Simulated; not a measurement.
# P (Cmce, 4 atoms in the cell): free strain along c against strain, fitted and tested on a withheld row

System: P (Cmce, 4 atoms in the cell), 4 P in the cell. From the study “P (Cmce, 4 atoms in the cell) under biaxial strain in the (001) plane, that of a and b”.

Method: DFT PBE+D3(BJ), scalar-relativistic, plane waves, PAW; PAW set soft_1. Settings shared by all rows: cutoff 420 eV. Only the zone centre was solved, so an instability at another wavevector cannot show here.

Stress is positive in compression; energies are extrapolated to zero smearing, and E0 is that at rest; imaginary frequencies occur in the series; the edges not held and the atoms are relaxed in each cell; all runs use 16×16×12 k points and Methfessel-Paxton smearing of 0.2 eV.

Results; the value marked ? is withheld:

```
strain (%)  free strain along c (%)
        -4                    3.872
        -3                    2.911
        -2                    1.945
        -1                        ?
         0                    0.000
         1                   -1.004
         2                   -2.051
         3                   -3.162
         4                   -4.249
```

Q: Fit the rows given and predict the free strain along c at strain = -1 %.

**Law.** A free edge answers a strain in proportion at first, so a cubic holds the ratio and its change. In symbols, y = c0 + c1 x + c2 x² + c3 x³, both in %, with free strain along c in %.

**Fit.** Least squares on 8 rows gives c0 = -0.0036391, c1 = -0.99799, c2 = -0.01203 and c3 = -0.0011346.

```
strain (%)  computed      fit  computed − fit
        -4     3.872   3.8685          0.0035
        -3     2.911   2.9127         -0.0017
        -2     1.945   1.9533         -0.0083
         0     0.000  -0.0036          0.0036
         1    -1.004  -1.0148          0.0108
         2    -2.051  -2.0568          0.0058
         3    -3.162  -3.1365         -0.0255
         4    -4.249  -4.2607          0.0117
```

At zero strain the ratio is −c1 = 0.998, the biaxial relaxation ratio of this plane.

**Prediction.** At strain = -1 % the law predicts 0.9835 %. The computed value is 0.981 %, 0.0025 below the prediction (0.2 % of it). The row lies between fitted rows, so this is an interpolation. The miss is smaller than the rms residual of the fit, 0.0114.

Measured cost of this study's runs, whether or not they are used above (PBE+D3(BJ), P, 4 atoms, cutoff 420 eV), all on 8 threads of Arm Neoverse V1, shared host:

| run | k-mesh | runs | wall time |
| --- | --- | --- | --- |
| cell relaxation | 12×12×8 | 1 | 18 s |
| cell relaxation | 14×14×10 | 1 | 11 s |
| cell relaxation | 16×16×12 | 9 | 19 to 24 s each |
| DFPT phonons | 16×16×12 | 9 | 46 to 50 s each |

[Logs are printed without paths, hosts, clocks, repeated set-up lines and the standing remarks that a program may print on its own settings, such as how far it seeks lower states.]

[Hosts, paths, dates, database ids (printed as entryN), source tags and the programs' standing remarks are cut or masked in the printed files.]
